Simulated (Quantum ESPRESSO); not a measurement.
# Bands by layer and vacuum level of the (110) face of bcc Ta (6-atom slab), part 3 of 5

How far below the vacuum do the levels of the (110) face of bcc Ta (6-atom slab) lie, and where along the normal do they sit? Spin–orbit coupling is left out of the bands unless a step names it.

Quantum ESPRESSO 7.5; DFT, PBEsol, plane waves, ultrasoft GBRV pseudopotentials, scalar-relativistic.

So far. Step 2 (The crystal that the slab is cut from): The run ends at a pressure of -4.35 GPa.

**6. Projected DOS and spectra**

projwfc.x splits the states by atom and shell, which the spectra need, since each shell has its own cross section.

The input, projwfc.in:

```
&projwfc
  prefix = 'pes'
  outdir = './tmp'
  filpdos = 'pes'
  ngauss = 0
  degauss = 0.01102
  DeltaE = 0.05
  Emin = -21.41
  Emax = 20.59
/
```

Command:

```console
> OMP_NUM_THREADS=1 mpirun -n 4 projwfc.x -in projwfc.in > projwfc.out
```

Log:

```text
[banner, memory and clock lines left out]
Program PROJWFC v.7.5 starts

          URL

     ./tmp/pes.save/

     IMPORTANT: XC functional enforced from input :
     Exchange-correlation= PBESOL
                           (   1   4  10   8   0   0   0)
     Any further DFT definition will be discarded
     Please, verify this is what you really want

     negative rho (up, down):  5.798E-01 0.000E+00

     Gaussian broadening (read from input): ngauss,degauss=   0    0.011020

     Calling projwave ....
     one sub-group per band group will be used

     linear algebra parallelized on   4 procs

  Problem Sizes
  natomwfc =           78
  nx       =           39
  nbnd     =           47
  nkstot   =          244
  npwx     =         1413
  nkb      =          150

     Atomic states used for projection
     (read from pseudopotential files):

     state #   1: atom   1 (Ta ), wfc  1 (l=0 m= 1)
     state #   2: atom   1 (Ta ), wfc  2 (l=1 m= 1)
     state #   3: atom   1 (Ta ), wfc  2 (l=1 m= 2)
     state #   4: atom   1 (Ta ), wfc  2 (l=1 m= 3)
     state #   5: atom   1 (Ta ), wfc  3 (l=2 m= 1)
     state #   6: atom   1 (Ta ), wfc  3 (l=2 m= 2)
     state #   7: atom   1 (Ta ), wfc  3 (l=2 m= 3)
     state #   8: atom   1 (Ta ), wfc  3 (l=2 m= 4)
     state #   9: atom   1 (Ta ), wfc  3 (l=2 m= 5)
     state #  10: atom   1 (Ta ), wfc  4 (l=0 m= 1)
     state #  11: atom   1 (Ta ), wfc  5 (l=1 m= 1)
     state #  12: atom   1 (Ta ), wfc  5 (l=1 m= 2)
     state #  13: atom   1 (Ta ), wfc  5 (l=1 m= 3)
     state #  14: atom   2 (Ta ), wfc  1 (l=0 m= 1)
     state #  15: atom   2 (Ta ), wfc  2 (l=1 m= 1)
     state #  16: atom   2 (Ta ), wfc  2 (l=1 m= 2)
[...]
state #  71: atom   6 (Ta ), wfc  3 (l=2 m= 2)
     state #  72: atom   6 (Ta ), wfc  3 (l=2 m= 3)
     state #  73: atom   6 (Ta ), wfc  3 (l=2 m= 4)
     state #  74: atom   6 (Ta ), wfc  3 (l=2 m= 5)
     state #  75: atom   6 (Ta ), wfc  4 (l=0 m= 1)
     state #  76: atom   6 (Ta ), wfc  5 (l=1 m= 1)
     state #  77: atom   6 (Ta ), wfc  5 (l=1 m= 2)
     state #  78: atom   6 (Ta ), wfc  5 (l=1 m= 3)

 k =   0.0000000000  0.0000000000  0.0000000000
==== e(   1) =   -58.90158 eV ====
     psi = 0.441*[#   1]+0.441*[#  66]+0.034*[#  24]+0.034*[#  63]+0.008*[#  23]
          +0.008*[#  62]+0.006*[#  14]+0.006*[#  53]+0.004*[#   5]+0.004*[#  70]
          +0.003*[#  36]+0.003*[#  49]+0.002*[#  10]+0.002*[#  75]
    |psi|^2 = 1.000
==== e(   2) =   -58.90158 eV ====
     psi = 0.438*[#   1]+0.438*[#  66]+0.040*[#  24]+0.040*[#  63]+0.005*[#  23]
          +0.005*[#  62]+0.005*[#  37]+0.005*[#  50]+0.005*[#  14]+0.005*[#  53]
          +0.004*[#   5]+0.004*[#  70]+0.001*[#  10]+0.001*[#  75]
    |psi|^2 = 1.000
==== e(   3) =   -58.54795 eV ====
     psi = 0.300*[#  27]+0.300*[#  40]+0.135*[#  14]+0.135*[#  53]+0.027*[#  24]
          +0.027*[#  63]+0.011*[#  11]+0.011*[#  76]+0.008*[#  36]+0.008*[#  49]
          +0.007*[#  10]+0.007*[#  75]+0.005*[#  23]+0.005*[#  62]+0.004*[#  37]
          +0.004*[#  50]+0.001*[#   1]+0.001*[#  66]
    |psi|^2 = 1.000
==== e(   4) =   -58.52264 eV ====
     psi = 0.327*[#  14]+0.327*[#  53]+0.083*[#  27]+0.083*[#  40]+0.055*[#  37]
          +0.055*[#  50]+0.017*[#  11]+0.017*[#  76]+0.006*[#  10]+0.006*[#  75]
          +0.005*[#   1]+0.005*[#  66]+0.004*[#  24]+0.004*[#  63]+0.002*[#  18]
          +0.002*[#  57]+0.001*[#   5]+0.001*[#  70]
    |psi|^2 = 1.000
==== e(   5) =   -58.49277 eV ====
     psi = 0.295*[#  14]+0.295*[#  53]+0.125*[#  27]+0.125*[#  40]+0.043*[#  37]
          +0.043*[#  50]+0.012*[#  11]+0.012*[#  76]+0.006*[#  24]+0.006*[#  63]
          +0.005*[#   1]+0.005*[#  18]+0.005*[#  57]+0.005*[#  66]+0.003*[#  23]
          +0.003*[#  62]+0.002*[#  10]+0.002*[#  75]+0.002*[#  31]+0.002*[#  44]
          +0.001*[#   5]+0.002*[#  36]+0.002*[#  49]+0.001*[#  70]
    |psi|^2 = 1.000
==== e(   6) =   -58.46022 eV ====
     psi = 0.353*[#  27]+0.353*[#  40]+0.098*[#  14]+0.098*[#  53]+0.015*[#  24]
          +0.015*[#  63]+0.011*[#  31]+0.011*[#  44]+0.006*[#  36]+0.006*[#  49]
          +0.004*[#  37]+0.004*[#  50]+0.004*[#  11]+0.004*[#  18]+0.004*[#  57]
          +0.004*[#  76]+0.002*[#   1]+0.002*[#  66]+0.001*[#  23]+0.001*[#  62]

    |psi|^2 = 1.000
==== e(   7) =   -25.77648 eV ====
     psi = 0.277*[#   2]+0.277*[#  67]+0.147*[#  15]+0.147*[#  54]+0.059*[#  28]
          +0.059*[#  41]+0.008*[#  24]+0.008*[#  63]+0.005*[#  11]+0.005*[#  76]
          +0.003*[#  37]+0.003*[#  50]
    |psi|^2 = 1.000
==== e(   8) =   -25.74792 eV ====
     psi = 0.332*[#   2]+0.332*[#  67]+0.139*[#  15]+0.139*[#  54]+0.010*[#  28]
          +0.010*[#  41]+0.008*[#  24]+0.008*[#  63]+0.007*[#  11]+0.007*[#  76]
          +0.002*[#  23]+0.002*[#  62]+0.001*[#  36]+0.001*[#  49]
    |psi|^2 = 1.000
==== e(   9) =   -25.41248 eV ====
     psi = 0.349*[#  28]+0.349*[#  41]+0.118*[#   2]+0.118*[#  67]+0.014*[#  37]
          +0.014*[#  50]+0.008*[#  15]+0.008*[#  54]+0.005*[#  23]+0.005*[#  62]
          +0.002*[#  11]+0.002*[#  76]+0.001*[#  36]+0.001*[#  49]
    |psi|^2 = 1.000
==== e(  10) =   -25.05918 eV ====
     psi = 0.278*[#   4]+0.278*[#  69]+0.139*[#   3]+0.139*[#  68]+0.043*[#  17]
          +0.043*[#  56]+0.021*[#  16]+0.021*[#  55]+0.009*[#  13]+0.009*[#  78]
[...]
+0.001*[#  42]
    |psi|^2 = 1.000
==== e(  11) =   -25.05914 eV ====
     psi = 0.181*[#  28]+0.181*[#  41]+0.174*[#  15]+0.174*[#  54]+0.126*[#   2]
[...]
+0.002*[#  75]
    |psi|^2 = 1.000
==== e(  12) =   -25.05860 eV ====
     psi = 0.280*[#   4]+0.280*[#  69]+0.140*[#   3]+0.140*[#  68]+0.041*[#  17]
[...]
+0.005*[#  12]+0.005*[#  77]+0.001*[#  30]+0.001*[#  43]
    |psi|^2 = 1.000
==== e(  13) =   -24.81890 eV ====
     psi = 0.317*[#   3]+0.317*[#  68]+0.158*[#   4]+0.158*[#  69]+0.016*[#  12]
          +0.016*[#  77]+0.008*[#  13]+0.008*[#  78]
    |psi|^2 = 1.000
==== e(  14) =   -24.81857 eV ====
     psi = 0.317*[#   3]+0.317*[#  68]+0.158*[#   4]+0.158*[#  69]+0.016*[#  12]
          +0.016*[#  77]+0.008*[#  13]+0.008*[#  78]
    |psi|^2 = 1.000
==== e(  15) =   -24.78224 eV ====
     psi = 0.265*[#  30]+0.265*[#  43]+0.133*[#  29]+0.133*[#  42]+0.043*[#  17]
[...]
+0.003*[#  51]+0.001*[#  13]+0.001*[#  78]
    |psi|^2 = 1.000
==== e(  16) =   -24.77449 eV ====
     psi = 0.325*[#  15]+0.325*[#  54]+0.092*[#   2]+0.092*[#  67]+0.068*[#  28]
[...]
|psi|^2 = 1.000
[...]
+0.002*[#  38]+0.002*[#  51]+0.001*[#  12]+0.001*[#  77]
[...]
+0.002*[#  38]+0.002*[#  51]+0.001*[#  12]+0.001*[#  77]
[...]
+0.002*[#  76]
[...]
+0.016*[#  64]+0.008*[#  26]+0.008*[#  65]
[...]
+0.016*[#  64]+0.008*[#  26]+0.008*[#  65]
[...]
+0.013*[#  51]+0.007*[#  39]+0.007*[#  52]
[...]
+0.020*[#  51]+0.010*[#  39]+0.010*[#  52]
[...]
+0.004*[#  66]+0.001*[#   2]+0.001*[#  67]
[...]
+0.003*[#  67]
[...]
+0.002*[#  57]
[...]
+0.005*[#  53]+0.003*[#  28]+0.003*[#  41]
[...]
+0.002*[#  40]+0.002*[#   2]+0.002*[#  67]
[...]
+0.003*[#  37]+0.003*[#  50]+0.001*[#  35]+0.001*[#  48]
[...]
+0.016*[#   9]+0.016*[#  74]
[...]
+0.003*[#  35]+0.003*[#  48]
[...]
+0.001*[#  22]+0.001*[#  61]
[...]
+0.001*[#  67]
[...]
+0.002*[#   2]+0.002*[#  67]+0.002*[#  36]+0.002*[#  49]
[...]
+0.010*[#  22]+0.010*[#  61]
[...]
+0.005*[#  35]+0.005*[#  48]
[...]
+0.001*[#  10]+0.001*[#  67]+0.001*[#  75]
[...]
+0.007*[#   9]+0.007*[#  74]
[...]
+0.001*[#  62]
[...]
+0.029*[#   6]+0.029*[#  71]
[...]
+0.001*[#  62]+0.001*[#  14]+0.001*[#  53]
[...]
+0.013*[#  32]+0.013*[#  45]
[...]
+0.002*[#  74]+0.001*[#  21]+0.001*[#  60]
[...]
+0.014*[#  19]+0.014*[#  58]+0.002*[#  26]+0.002*[#  65]
[...]
+0.004*[#  70]
[...]
k =   0.0000000000  0.0482118282  0.0000000000
[...]
+0.002*[#  65]+0.001*[#  10]+0.001*[#  75]
[...]
+0.002*[#  65]
[...]
+0.001*[#   1]+0.001*[#  66]
[...]
+0.001*[#   5]+0.001*[#  36]+0.001*[#  49]+0.001*[#  70]
[...]
+0.002*[#  37]+0.002*[#  50]
[...]
+0.002*[#  23]+0.002*[#  62]+0.001*[#  36]+0.001*[#  49]
[...]
+0.001*[#  49]
[...]
+0.003*[#  54]
[...]
+0.003*[#   2]+0.003*[#  67]+0.002*[#  28]+0.002*[#  41]
[...]
+0.004*[#  16]+0.004*[#  55]+0.001*[#  13]+0.001*[#  78]
[...]
+0.001*[#  50]+0.001*[#  63]
[...]
+0.001*[#  39]+0.001*[#  52]
[...]
+0.008*[#  29]+0.008*[#  42]+0.001*[#  39]+0.001*[#  52]
[...]
+0.001*[#  39]+0.001*[#  52]
[...]
+0.002*[#  39]+0.002*[#  52]
[...]
+0.001*[#  26]+0.001*[#  65]
[...]
+0.001*[#  48]
[...]
+0.001*[#  58]
[...]
+0.001*[#  73]
[...]
+0.002*[#  73]
[...]
k =   0.0000000000  0.0964236563  0.0000000000
[...]
+0.001*[#  49]
[...]
k =   0.0000000000  0.1446354845  0.0000000000
[...]
+0.001*[#   2]+0.001*[#  67]+0.001*[#  36]+0.001*[#  49]
[...]
+0.001*[#  22]+0.001*[#  39]+0.001*[#  52]+0.001*[#  61]
[...]
+0.003*[#  73]+0.002*[#  39]+0.002*[#  52]
[...]
k =   0.0000000000  0.1928473126  0.0000000000
[...]
+0.001*[#   5]+0.001*[#  70]+0.001*[#  10]+0.001*[#  75]
[...]
+0.001*[#   5]+0.001*[#  70]+0.001*[#  10]+0.001*[#  75]
[...]
+0.002*[#  66]+0.001*[#  37]+0.001*[#  50]
[...]
+0.002*[#  13]+0.002*[#  78]+0.002*[#  36]+0.002*[#  49]
[...]
+0.001*[#   1]+0.001*[#  66]
[...]
+0.001*[#  46]+0.001*[#  62]
[...]
+0.002*[#  59]+0.002*[#  72]+0.001*[#  26]+0.001*[#  65]
[...]
+0.002*[#  37]+0.002*[#  50]+0.001*[#  13]+0.001*[#  78]
[...]
+0.006*[#  67]+0.003*[#  36]+0.003*[#  49]
[...]
+0.001*[#  18]+0.001*[#  57]+0.001*[#  75]
[...]
+0.001*[#   2]+0.001*[#  67]+0.001*[#  23]+0.001*[#  62]
[...]
+0.003*[#  36]+0.003*[#  49]+0
[... cut ...]
*[#  33]+0.001*[#  46]

[...]
+0.001*[#  49]
[...]
+0.001*[#  76]
[...]
+0.004*[#  50]+0.003*[#  16]+0.003*[#  55]
[...]
+0.001*[#  35]+0.001*[#  48]
[...]
+0.001*[#  20]+0.001*[#  59]
[...]
+0.001*[#  37]+0.001*[#  50]
[...]
+0.001*[#  45]+0.001*[#  55]+0.001*[#  70]
[...]
+0.001*[#  65]+0.001*[#  68]
[...]
+0.001*[#  69]
[...]
+0.002*[#  12]+0.002*[#  77]
[...]
+0.001*[#  23]
[...]
+0.001*[#  72]
[...]
+0.001*[#  78]
[...]
|psi|^2 = 0.997
==== e(  40) =     8.35580 eV ====
     psi = 0.083*[#  25]+0.083*[#  64]+0.045*[#  21]+0.045*[#  60]+0.044*[#   5]
[...]
+0.001*[#  53]+0.001*[#   7]+0.001*[#  72]
    |psi|^2 = 0.997
==== e(  41) =     8.80701 eV ====
     psi = 0.137*[#  12]+0.137*[#  77]+0.080*[#   9]+0.080*[#  74]+0.038*[#   8]
[...]
+0.001*[#  76]
    |psi|^2 = 0.994
==== e(  42) =     9.00779 eV ====
     psi = 0.123*[#  12]+0.123*[#  77]+0.067*[#   9]+0.067*[#  74]+0.066*[#  38]
[...]
|psi|^2 = 0.994
==== e(  43) =    10.54076 eV ====
     psi = 0.214*[#   7]+0.214*[#  72]+0.073*[#  20]+0.073*[#  59]+0.037*[#  34]
[...]
+0.001*[#  60]+0.001*[#  78]
    |psi|^2 = 0.990
==== e(  44) =    10.72524 eV ====
     psi = 0.248*[#   7]+0.248*[#  72]+0.058*[#   5]+0.058*[#  70]+0.034*[#  11]
[...]
+0.002*[#  78]+0.002*[#  24]+0.002*[#  63]
    |psi|^2 = 0.992
==== e(  45) =    11.13240 eV ====
     psi = 0.260*[#  33]+0.260*[#  46]+0.052*[#  21]+0.052*[#  60]+0.050*[#  20]
[...]
|psi|^2 = 0.988
==== e(  46) =    11.61733 eV ====
     psi = 0.112*[#  20]+0.112*[#  59]+0.071*[#  33]+0.071*[#  46]+0.056*[#   7]
[...]
+0.019*[#  76]+0.016*[#  32]+0.016*[#  45]+0.013*[#  12]+0.013*[#  77]
          +0.012*[#  21]+0.012*[#  60]+0.010*[#  36]+0.010*[#  49]+0.010*[#   9]
          +0.010*[#  31]+0.010*[#  44]+0.010*[#  74]+0.008*[#  19]+0.008*[#  58]
          +0.005*[#  25]+0.005*[#  64]+0.005*[#  18]+0.005*[#  57]+0.004*[#  37]
          +0.004*[#  50]+0.003*[#  35]+0.003*[#  48]+0.003*[#  22]+0.003*[#  61]
          +0.003*[#  23]+0.003*[#  62]+0.003*[#  24]+0.003*[#  63]+0.002*[#  38]
          +0.002*[#  51]
    |psi|^2 = 0.991
==== e(  47) =    12.14427 eV ====
     psi = 0.200*[#  20]+0.200*[#  59]+0.097*[#   5]+0.097*[#  70]+0.027*[#   8]
          +0.027*[#  34]+0.027*[#  47]+0.027*[#  73]+0.026*[#  31]+0.026*[#  44]
          +0.022*[#  12]+0.022*[#  77]+0.018*[#  11]+0.018*[#  76]+0.015*[#   9]
```

Run time: 11 s. Hardware: 4 MPI ranks of Arm Neoverse V2, shared host; 49 s of CPU time.

Numbers from this step:

| Item | Value |
| --- | --- |
| zero of energy | Fermi level |
| share of occupied states in no projected shell | 0.0018 of the occupied states in the window |
| DOS at the Fermi level | 7.930 states/eV/cell |

The DOS has structure finer than the step of the table below, so its rows give means over 0.5 eV, whole bins alone (the curve runs from -9.52 to 1.28 eV). Peaks (eV: height): total -2.92: 6.55, -1.42: 12.1, -0.42: 10.4; Ta 5d -2.92: 5.21, -1.42: 11.1, -0.42: 8.23; Ta 6p -4.12: 0.909, -0.42: 1.96; Ta 6s -5.72: 0.440, -4.12: 0.849, -0.52: 0.230.

DOS against E, zero at the Fermi level; means over each step; values in states/eV/cell:

```csv
E (eV),total,Ta 5d,Ta 6p,Ta 6s
-8.5,0,0,0,0
-8.0,0.0168,1.7e-5,0.00168,0.0152
-7.5,0.189,5.8e-4,0.0371,0.151
-7.0,0.389,0.00459,0.124,0.260
-6.5,0.482,0.0125,0.195,0.275
-6.0,0.708,0.0380,0.313,0.356
-5.5,0.855,0.0765,0.399,0.379
-5.0,1.22,0.207,0.548,0.465
-4.5,2.27,0.878,0.746,0.645
-4.0,3.79,2.14,0.849,0.804
-3.5,4.66,3.21,0.775,0.674
-3.0,6.22,4.86,0.786,0.569
-2.5,3.88,3.22,0.410,0.248
-2.0,3.07,2.70,0.274,0.0922
-1.5,9.81,8.96,0.741,0.0915
-1.0,8.48,7.46,0.900,0.112
-0.5,9.73,7.73,1.75,0.201
0.0,8.00,6.21,1.61,0.149
0.5,4.97,3.71,1.13,0.0954
1.0,3.13,2.32,0.732,0.0611
```

Sums over each group's atoms; a table of it gives point samples, which can step over narrow peaks. Table of DOS of the group by E, zero at the Fermi level; 7 of 15 lines; values in states/eV:

```csv
E (eV),other layers: Ta 5d,layer 1: Ta 5d,layer 3: Ta 5d,middle: Ta 5d,layer 2: Ta 5d,other layers: Ta 6p,layer 1: Ta 6p
-9.47,0,0,0,0,0,0,0
-9.07,0,0,0,0,0,0,0
-8.67,0,0,0,0,0,0,0
-8.27,0,0,0,0,0,0,0
-7.87,1.0e-5,6.5e-6,1.9e-6,1.9e-6,3.6e-6,9.0e-4,5.3e-4
-7.27,5.8e-4,3.2e-4,1.7e-4,1.7e-4,2.6e-4,0.0183,0.00797
-6.87,0.00204,0.00110,9.6e-4,9.6e-4,9.5e-4,0.0396,0.0177
-6.47,0.00321,0.00169,0.00217,0.00217,0.00152,0.0518,0.0226
-6.07,0.00969,0.0061,0.00600,0.00600,0.00359,0.0901,0.0305
-5.67,0.0186,0.00964,0.0117,0.0117,0.00899,0.130,0.0479
-5.27,0.0389,0.0195,0.0227,0.0227,0.0194,0.164,0.0632
-4.87,0.0798,0.0403,0.0426,0.0426,0.0395,0.195,0.0771
-4.47,0.264,0.104,0.155,0.155,0.159,0.252,0.109
-3.87,0.836,0.335,0.36,0.36,0.502,0.280,0.135
-3.47,1.10,0.449,0.486,0.486,0.653,0.249,0.124
-3.07,1.75,0.752,0.761,0.761,0.993,0.272,0.134
-2.67,1.25,0.547,0.676,0.676,0.703,0.174,0.0810
-2.27,0.839,0.454,0.448,0.448,0.385,0.101,0.0365
-1.87,1.08,0.571,0.354,0.354,0.508,0.108,0.0451
-1.47,3.45,1.53,1.77,1.77,1.91,0.270,0.0829
-1.07,2.39,1.29,1.36,1.36,1.10,0.248,0.103
-0.47,2.71,1.66,1.38,1.38,1.05,0.630,0.360
-0.07,2.02,1.12,1.12,1.12,0.895,0.521,0.329
0.33,1.75,1.07,0.712,0.712,0.688,0.514,0.364
0.73,0.919,0.569,0.377,0.377,0.350,0.340,0.259
1.13,0.862,0.564,0.253,0.253,0.297,0.285,0.209
```

This run's widths, added to any smearing of the DOS itself: Gaussian 0.3 eV, Lorentzian 0.2 eV plus 0.08 an eV of depth. The intensity by binding energy, zero at the Fermi level; values in % of the maximum within 13 eV:

```csv
binding energy (eV),21.2 eV,150 eV,250 eV,1486.7 eV,8047.8 eV
-1.0,2.94,3.04,3.03,2.96,3.05
-0.5,6.61,6.82,6.78,6.64,6.81
0.0,44.5,45.8,45.6,44.7,45.8
0.5,88.5,91.1,90.4,88.6,90.3
1.0,89.4,90.3,90.0,89.4,89.8
1.5,91.4,91.4,91.4,91.4,91.4
2.0,44.5,45.5,45.3,44.6,45.3
2.5,42.2,44.1,44.0,42.8,44.6
3.0,49.1,52.7,52.5,50.2,53.6
3.5,37.2,42.0,41.7,38.7,43.0
4.0,24.9,30.2,29.9,26.5,31.5
4.5,13.3,18.1,17.9,14.8,19.3
5.0,6.15,10.1,9.80,7.30,10.9
5.5,3.34,6.58,6.35,4.28,7.24
6.0,2.07,4.82,4.63,2.88,5.38
6.5,1.37,3.58,3.43,2.02,4.03
7.0,0.966,2.69,2.58,1.48,3.05
7.5,0.710,1.80,1.74,1.04,2.04
8.0,0.548,1.08,1.05,0.710,1.20
8.5,0.444,0.711,0.695,0.524,0.769
9.0,0.370,0.537,0.527,0.420,0.572
9.5,-,-,-,-,-
```

Maxima picked by a test of local sharpness, so broad peaks and shoulders can be missing; peaks within 0.45 eV of a curve's cut are left out. Valence peaks, by row:

```csv
photon energy (eV),binding energy (eV),height (% of the maximum within 13 eV),main shell,its share (%)
21.2,2.947,49.41,Ta 5d,99.21
21.2,1.297,100,Ta 5d,99.56
21.2,0.5469,88.9,Ta 5d,99.1
150,2.947,52.88,Ta 5d,90.4
150,1.297,100,Ta 5d,97.37
150,0.5469,91.51,Ta 5d,94.97
250,2.947,52.7,Ta 5d,91.08
250,1.297,100,Ta 5d,97.58
250,0.5469,90.79,Ta 5d,95.38
1487,2.947,50.53,Ta 5d,96.63
1487,1.297,100,Ta 5d,99.02
1487,0.5469,88.9,Ta 5d,98.07
8048,2.947,53.74,Ta 5d,88.9
8048,1.297,100,Ta 5d,96.84
8048,0.4969,90.61,Ta 5d,93.85
```

Shapes are the site's partial DOS without matrix elements, which overweights lines from ligand s bands. The intensity, Ta L-beta5 by emission energy less the core level's binding energy, zero at the Fermi level; read off at these points:

```csv
emission energy less the core level's binding energy (eV),"intensity, Ta L-beta5 (% of the unpolarised maximum)"
-9.500,12.2
-9.250,13.0
-9.000,13.9
-8.750,14.8
-8.500,15.9
-8.250,17.0
-8.000,18.3
-7.750,19.8
-7.500,21.3
-7.250,23.1
-7.000,25.0
-6.750,27.2
-6.500,29.5
-6.250,32.2
-6.000,35.1
-5.750,38.3
-5.500,41.7
-5.250,45.5
-5.000,49.5
-4.750,53.8
-4.500,58.2
-4.250,62.8
-4.000,67.5
-3.750,72.2
-3.500,76.8
-3.250,81.2
-3.000,85.4
-2.750,89.3
-2.500,92.7
-2.250,95.6
-2.000,97.9
-1.750,99.4
-1.500,100.0
-1.422,100.0
-1.250,99.6
-1.000,98.2
-0.750,95.7
-0.500,92.2
-0.250,87.9
0.000,83.0
0.250,77.5
0.500,71.9
0.750,66.2
1.000,60.6
1.250,55.3
```

[end of part 3 of 5]

[Logs are printed without paths, hosts, clocks, repeated set-up lines and the standing remarks that a program may print on its own settings, such as how far it seeks lower states.]

[Hosts, paths, dates, database ids (printed as entryN), source tags and the programs' standing remarks are cut or masked in the printed files.]

[Maps of the electrostatic potential energy from the unnamed code leave out the sawtooth potential of an applied field or a dipole correction, so their vacuum need not be flat; work functions include it.]
